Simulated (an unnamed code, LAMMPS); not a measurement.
## Liquid propylene carbonate at 300 K (117 atoms) in motion

Wanted: a short trajectory of liquid propylene carbonate at 300 K (117 atoms) with its pair distributions.

Main program and level: unnamed code; Kohn-Sham DFT, PBE+D4, PAW (set soft_2), plane waves.

This is a report of a sequence of runs, with most program output left out.

### Step 1. The starting structure

The cell holds 117 atoms: 36 C, 27 O and 54 H. Cell: a = 10.830 Å, b = 10.830 Å, c = 10.830 Å, α = 90.0°, β = 90.0°, γ = 90.0°. 9 propylene carbonate placed at random, at 1.2 g/cm³; overlaps pushed apart, then 10 ps at 400 K with MMFF94 bonds, angles, torsions, charges and radii (Halgren, J. Comput. Chem. 17, 490 (1996)) in harmonic and 12-6 forms. Snapshot after 20 ps at 300 K and fixed volume.

Before any run, some limits are plain. The network of contacts between molecules at the start is that of the classical potential that made the cell. The density was typed from a rule of thumb and may lie off the real one at this temperature. Sampling is at Γ alone, for a cell whose shortest periodic width is 11 Å.

### Step 2. The classical run that made the cell

A classical potential makes the cell.

This step: classical MD, MMFF94 bonds, angles, torsions, charges and radii (Halgren, J. Comput. Chem. 17, 490 (1996)) in harmonic and 12-6 forms (LAMMPS 22 Jul 2025 - Update 4).

File in.lmp:

```
# liquid propylene carbonate
units real
atom_style full
boundary p p p
bond_style harmonic
angle_style harmonic
dihedral_style opls
improper_style harmonic
special_bonds lj 0 0 0.5 coul 0 0 0.75
read_data data.lmp
neigh_modify delay 0 every 1 check yes one 4000
comm_modify cutoff 12.0
timestep 0.5
thermo_style custom step time temp pe press density
thermo_modify norm yes
# push overlapping molecules apart
pair_style soft 2.6
pair_coeff * * 0.0
variable a equal ramp(1,60)
fix ad all adapt 1 pair soft a * * v_a
velocity all create 400 321667 mom yes dist gaussian
fix lim all nve/limit 0.03
fix lan all langevin 400 400 50 321668 zero yes
thermo 1000
run 3000 post no
unfix ad
pair_style lj/cut/coul/long 9.0
pair_modify mix arithmetic tail yes
pair_coeff 1 1 0.0678 3.3680   # C
pair_coeff 2 2 0.0763 3.0430   # O
pair_coeff 3 3 0.0678 3.4070   # C
pair_coeff 4 4 0.0763 2.9870   # O
pair_coeff 5 5 0.0216 2.5400   # H
kspace_style pppm 1.0e-4
# [... 17 lines left out ...]
compute msd all msd com yes
thermo 5000
fix md all nvt temp 300 300 100
run 20000 post no
print "== T300: mean square displacement over the hold $(c_msd[4]:%.2f) A^2"
unfix md
uncompute msd
write_dump all custom T300.dump id type xs ys zs modify sort id
```

Launch:

```
lmp -in in.lmp -log none -nocite
```

The input also reads data.lmp (atoms, bonds and types; not printed here).

### Step 3. Single point at the start

The forces at the start show how far the geometry lies from a minimum of this functional.

File input.yaml:

```yaml
crystal:
  lattice:
    - [10.83035, 0.0, 0.0]
    - [0.0, 10.83035, 0.0]
    - [0.0, 0.0, 10.83035]
  atoms:
    - { symbol: C, position: [0.90804, 0.52597, 0.71766] }
    - { symbol: C, position: [0.95888, 0.3969, 0.69906] }
    - { symbol: C, position: [0.87672, 0.3138, 0.62648] }
    - { symbol: O, position: [0.90672, 0.34418, 0.50218] }
    - { symbol: C, position: [0.02608, 0.38839, 0.50591] }
    - { symbol: O, position: [0.08332, 0.40018, 0.41079] }
    - { symbol: O, position: [0.06768, 0.40366, 0.62301] }
    - { symbol: H, position: [0.8242, 0.52433, 0.76994] }
    - { symbol: H, position: [0.88559, 0.56971, 0.62965] }
    - { symbol: H, position: [0.974, 0.5878, 0.76243] }
    - { symbol: H, position: [0.97929, 0.35746, 0.79316] }
    - { symbol: H, position: [0.89079, 0.22056, 0.6463] }
    - { symbol: H, position: [0.77341, 0.3243, 0.62684] }
    - { symbol: C, position: [0.81203, 0.95198, 0.54314] }
    - { symbol: C, position: [0.76428, 0.86023, 0.63346] }
    - { symbol: C, position: [0.68181, 0.91786, 0.7241] }
    - { symbol: O, position: [0.56631, 0.91598, 0.66227] }
    - { symbol: C, position: [0.57829, 0.82611, 0.56792] }
    - { symbol: O, position: [0.49756, 0.79784, 0.49746] }
    - { symbol: O, position: [0.69223, 0.77773, 0.56995] }
    - { symbol: H, position: [0.86637, 0.02507, 0.58728] }
    - { symbol: H, position: [0.7356, 0.00223, 0.49778] }
    - { symbol: H, position: [0.85636, 0.91095, 0.46853] }
    - { symbol: H, position: [0.84213, 0.81652, 0.68751] }
    - { symbol: H, position: [0.67408, 0.86843, 0.80902] }
    - { symbol: H, position: [0.71496, 0.0117, 0.7409] }
    - { symbol: C, position: [0.79348, 0.5796, 0.32703] }
    - { symbol: C, position: [0.69572, 0.58387, 0.22857] }
    - { symbol: C, position: [0.62023, 0.70088, 0.21675] }
    - { symbol: O, position: [0.59973, 0.70977, 0.08465] }
    - { symbol: C, position: [0.70539, 0.66867, 0.03728] }
    - { symbol: O, position: [0.74578, 0.68589, 0.93349] }
    - { symbol: O, position: [0.76897, 0.60209, 0.11908] }
    - { symbol: H, position: [0.87239, 0.52566, 0.28905] }
    - { symbol: H, position: [0.7587, 0.53119, 0.40771] }
    - { symbol: H, position: [0.82446, 0.67292, 0.35005] }
    - { symbol: H, position: [0.63895, 0.49474, 0.22142] }
    - { symbol: H, position: [0.53584, 0.68647, 0.26842] }
    - { symbol: H, position: [0.66646, 0.78863, 0.24678] }
    - { symbol: C, position: [0.32989, 0.81798, 0.9633] }
    - { symbol: C, position: [0.20308, 0.88398, 0.96793] }
    - { symbol: C, position: [0.20605, 0.01737, 0.99902] }
    - { symbol: O, position: [0.08692, 0.05097, 0.96187] }
    - { symbol: C, position: [0.06581, 0.98148, 0.8569] }
    - { symbol: O, position: [0.97826, 0.01009, 0.78983] }
    - { symbol: O, position: [0.14517, 0.88815, 0.84633] }
    - { symbol: H, position: [0.32551, 0.72452, 0.00557] }
    - { symbol: H, position: [0.39997, 0.87449, 0.0093] }
    - { symbol: H, position: [0.35636, 0.79357, 0.86825] }
    - { symbol: H, position: [0.14976, 0.8384, 0.03858] }
    - { symbol: H, position: [0.2252, 0.02788, 0.09359] }
    - { symbol: H, position: [0.27504, 0.06791, 0.93873] }
    - { symbol: C, position: [0.12373, 0.7347, 0.51823] }
    - { symbol: C, position: [0.1593, 0.7901, 0.3949] }
    - { symbol: C, position: [0.17806, 0.68547, 0.30162] }
    - { symbol: O, position: [0.06167, 0.67242, 0.2465] }
    - { symbol: C, position: [0.01274, 0.78885, 0.25553] }
    - { symbol: O, position: [0.92393, 0.8254, 0.19691] }
    - { symbol: O, position: [0.05906, 0.85864, 0.34542] }
    - { symbol: H, position: [0.12859, 0.80239, 0.58965] }
    - { symbol: H, position: [0.1853, 0.65504, 0.53889] }
    - { symbol: H, position: [0.0246, 0.70563, 0.52237] }
    - { symbol: H, position: [0.23994, 0.85091, 0.40638] }
    - { symbol: H, position: [0.23328, 0.7233, 0.23035] }
    - { symbol: H, position: [0.21745, 0.59257, 0.33402] }
    - { symbol: C, position: [0.74796, 0.18493, 0.25161] }
    - { symbol: C, position: [0.81771, 0.10808, 0.15881] }
    - { symbol: C, position: [0.72335, 0.02724, 0.09604] }
    - { symbol: O, position: [0.68547, 0.09301, 0.98941] }
    - { symbol: C, position: [0.76778, 0.18338, 0.97246] }
    - { symbol: O, position: [0.76796, 0.25517, 0.88599] }
    - { symbol: O, position: [0.86276, 0.18014, 0.05983] }
    - { symbol: H, position: [0.82031, 0.24514, 0.2891] }
    - { symbol: H, position: [0.70731, 0.12943, 0.32689] }
    - { symbol: H, position: [0.66965, 0.23935, 0.2023] }
    - { symbol: H, position: [0.8935, 0.06849, 0.20735] }
    - { symbol: H, position: [0.77042, 0.95149, 0.05258] }
    - { symbol: H, position: [0.64294, 0.98591, 0.13703] }
    [... 33 atom lines left out ...]
    - { symbol: H, position: [0.10045, 0.62364, 0.03404] }
    - { symbol: H, position: [0.01178, 0.50411, 0.95639] }
    - { symbol: H, position: [0.17187, 0.5249, 0.9232] }
    - { symbol: H, position: [0.0827, 0.46034, 0.18629] }
    - { symbol: H, position: [0.14219, 0.2526, 0.14968] }
    - { symbol: H, position: [0.09683, 0.28378, 0.99648] }
kpoints:
  mp_grid: { grid: [1, 1, 1] }
hamiltonian:
  xc: pbe
  dispersion: d4
scf:
  occupations: { method: gaussian, width: 0.05 }
output:
  forces: true
```

Launch:

```
dft run input.yaml --threads 4 --pin off --max-ram 8192MiB --backend cpu --events-out ev --progress --plain --runs-dir out
```

The job ended after 8.7 s (4 threads of Arm Neoverse V2, shared host; peak memory 1.3 GiB).

Numbers from this run:

```
free energy            : -25205.4535 eV
free energy per atom   : -215.4312 eV/atom
SCF cycles             : 10
r.m.s. force component : 0.9687 eV/Å
longest force          : 3.996 eV/Å
Fermi energy           : 1.432 eV
```

The r.m.s. force component of 0.97 eV/Å sets the starting point.

Length of the force by element:

```
element  coordination  atoms  mean length of the force (eV/Å)  spread  least  most
      C           all     36                             2.18   0.907  0.619  4.00
      H           all     54                            0.969   0.545  0.140  2.67
      O           all     27                             1.39   0.609  0.285  2.56
```

### Step 4. Dynamics at 300 K

A Nosé–Hoover thermostat steers the temperature while disturbing the dynamics little. The time step is 0.5 fs, short enough for the stretching of bonds to hydrogen.

input.yaml: that of step 3 with these lines changed.

```diff
@@ -16 +16,8 @@
   forces: true
+md:
+  timestep: 0.5
+  n_steps: 400
+  ensemble: nvt_nose_hoover
+  temperature: 300
+  initial_velocities: maxwell_boltzmann
+  seed: 7136
```

The job ended after 41 min (4 threads; peak memory 1.5 GiB).

The program notes that it switched symmetry off.

The trajectory, sampled:

```
time (fs)  T (K)  potential (meV/atom)  conserved (meV/atom)
      0.0    300                   0.0                  0.00
     13.5    359                  -7.7                 -0.03
     26.5    343                  -5.9                  0.01
     40.0    370                  -9.9                 -0.02
     53.5    342                  -7.3                  0.01
     66.5    326                  -6.5                 -0.01
     80.0    343                 -10.1                 -0.03
     93.5    335                 -10.6                 -0.01
    106.5    338                 -12.4                 -0.05
    120.0    302                  -8.8                 -0.01
    133.5    344                 -15.1                 -0.06
    146.5    303                 -10.6                 -0.03
    160.0    301                 -10.8                 -0.02
    173.5    299                 -11.1                 -0.04
    186.5    296                 -11.1                 -0.01
    200.0    304                 -12.5                 -0.06
```

Mean square displacement from the first frame to the last: C 0.36 Å², O 0.47 Å², H 0.89 Å².

Mean square displacement against time lag:

```
time lag (fs)   C (Å²)  H (Å²)   O (Å²)
          0.5   1.9e-5  1.9e-4   1.4e-5
          4.5  0.00143  0.0129  0.00108
          8.5  0.00439  0.0323  0.00355
         12.5  0.00785  0.0513  0.00688
         17.0   0.0114  0.0670   0.0111
         21.0   0.0140  0.0724   0.0149
         25.0   0.0166  0.0852   0.0190
         29.5   0.0199   0.109   0.0238
         33.5   0.0235   0.134   0.0288
         37.5   0.0279   0.162   0.0345
         41.5   0.0328   0.183   0.0409
         46.0   0.0388   0.203   0.0490
         50.0   0.0443   0.225   0.0565
         54.0   0.0500   0.245   0.0642
         58.5   0.0571   0.272   0.0733
         62.5   0.0637   0.291   0.0818
         66.5   0.0705   0.305   0.0907
         70.5   0.0775   0.320   0.0999
         75.0   0.0857   0.337    0.111
         79.0   0.0934   0.355    0.121
         83.0    0.101   0.374    0.131
         87.5    0.110   0.390    0.142
         91.5    0.119   0.405    0.153
         95.5    0.127   0.420    0.163
        100.0    0.138   0.439    0.177
```

The drift taken off is the plain mean over atoms, not the centre of mass, so with hydrogen in the cell the heavy atoms' values at short lags are too large.

Over the second half of 200 fs the temperature averages 313 K with swings of 18 K r.m.s. The conserved energy stays within 0.100 meV/atom, peak to peak. From first frame to last H has the largest mean square displacement, 0.89 Å² at the end; the farthest move is 2.39 Å. The run spans 0.20 ps, too short for its means to be equilibrium values.

### Step 5. Local order late in the run

The g(r) is a mean over the second half; what follows it is taken at the last frame.

Bonds before and after, by the cutoffs listed below:

```
pair  bonds before  bonds after  mean before (Å)  mean after (Å)  spread before (Å)  spread after (Å)
 H-C            54           54            1.097           1.097              0.029             0.024
 C-C            18           18            1.505           1.524              0.021             0.029
 C-O            45           45            1.356           1.356              0.075             0.094
```

Density 1.20 g/cm³, 10.86 Å³ an atom.

Mean of 14 frames. Pair distribution functions g(r), in bins of 0.2 Å:

```
r (Å)  total   H-H   H-C   H-O   C-C   C-O   O-O
 1.00   1.76  0.00  6.20  0.00  0.00  0.00  0.00
 1.20   2.02  0.00  5.45  0.00  0.00  3.33  0.00
 1.40   1.35  0.00  0.00  0.00  1.31  8.61  0.00
 1.60   0.61  0.30  0.00  0.00  4.69  0.73  0.00
 1.80   0.77  3.59  0.00  0.01  0.00  0.00  0.00
 2.00   0.47  0.15  0.41  1.53  0.00  0.00  0.00
 2.20   1.62  0.52  2.94  0.81  1.46  0.26  6.28
 2.40   0.90  1.19  0.15  0.55  1.34  2.12  1.07
 2.60   0.73  1.30  0.35  1.21  0.88  0.09  0.00
 2.80   0.71  1.01  0.75  1.25  0.03  0.09  0.00
 3.00   0.87  1.12  1.09  1.26  0.08  0.25  0.15
 3.20   0.85  0.82  0.93  1.44  0.20  0.62  0.00
 3.40   1.05  0.76  1.09  1.21  0.48  1.75  0.50
 3.60   0.97  0.95  1.15  1.01  0.44  1.11  0.46
 3.80   0.92  0.98  0.99  0.97  0.77  0.65  1.07
 4.00   0.93  0.87  0.92  1.20  0.88  0.73  0.68
 4.20   1.00  0.83  0.90  1.32  0.99  0.97  0.91
 4.40   0.99  0.86  0.88  0.98  1.22  1.12  1.35
 4.60   1.00  0.93  0.96  0.87  1.22  1.14  1.14
 4.80   1.00  0.87  1.01  0.97  1.16  1.06  1.16
 5.00   1.07  0.99  1.08  1.11  1.19  1.19  0.68
 5.20   1.03  1.06  0.99  1.04  1.13  0.99  1.03
```

Bonds by pair of elements; cutoffs follow the first minimum of g(r), held within bounds set by covalent radii, and pairs that aren't listed don't count as bonded:

```
pair A-B  cutoff (Å)  bonds  mean length (Å)  spread (Å)  shortest (Å)  B about A  A about B
     H-C        1.34     54             1.10       0.024          1.05          1        1.5
     C-C        1.85     18             1.52       0.029          1.48          1          1
     C-O        1.73     45             1.36       0.094          1.17       1.25       1.67
```

How many atoms have how many bonded neighbours:

```
element  mean   1   2  3   4
      C  3.75   0   0  9  27
      H     1  54   0  0   0
      O  1.67   9  18  0   0
```

Bond angles (no mean is given where the spread exceeds 20°):

```
angle  count  mean (°)  spread (°)
C-C-H     63       111         4.3
H-C-H     36       109         4.1
H-C-O     27       107         4.2
C-C-O     27       106         4.1
O-C-O     27       120         7.3
```

Bond length by coordination (bonds to H left out):

```
element  coordination  atoms  mean bond length (Å)
      C             3      9                  1.31
      C             4     27                  1.49
      O             1      9                  1.19
      O             2     18                  1.40
```

Rings of the network by King's shortest-path rule, up to 12 atoms, one path for each pair of neighbours; H, halogens, alkali and alkaline-earth atoms are left out, and the last column divides by all other atoms, bonded or not:

```
ring size (atoms)  rings  per network atom
                5      9             0.143
```

Counting bonds as in the table, 75 % of C atoms have 4, all H atoms have 1 and 67 % of O atoms have 2 bonded neighbours. The C-C-H angle averages 111° with a spread of 4°. All rings counted have 5 atoms.

(Part 1 of 2 ends here.)

[Logs are printed without paths, hosts, clocks, repeated set-up lines and the standing remarks that a program may print on its own settings, such as how far it seeks lower states.]

[Hosts, paths, dates, database ids (printed as entryN), source tags and the programs' standing remarks are cut or masked in the printed files.]

[The MMFF94 radii named for the starting cell were scaled by 0.96; in molecules described by MMFF94, hydrogen bound to N, O or S took a small fixed 12-6 site in their place.]
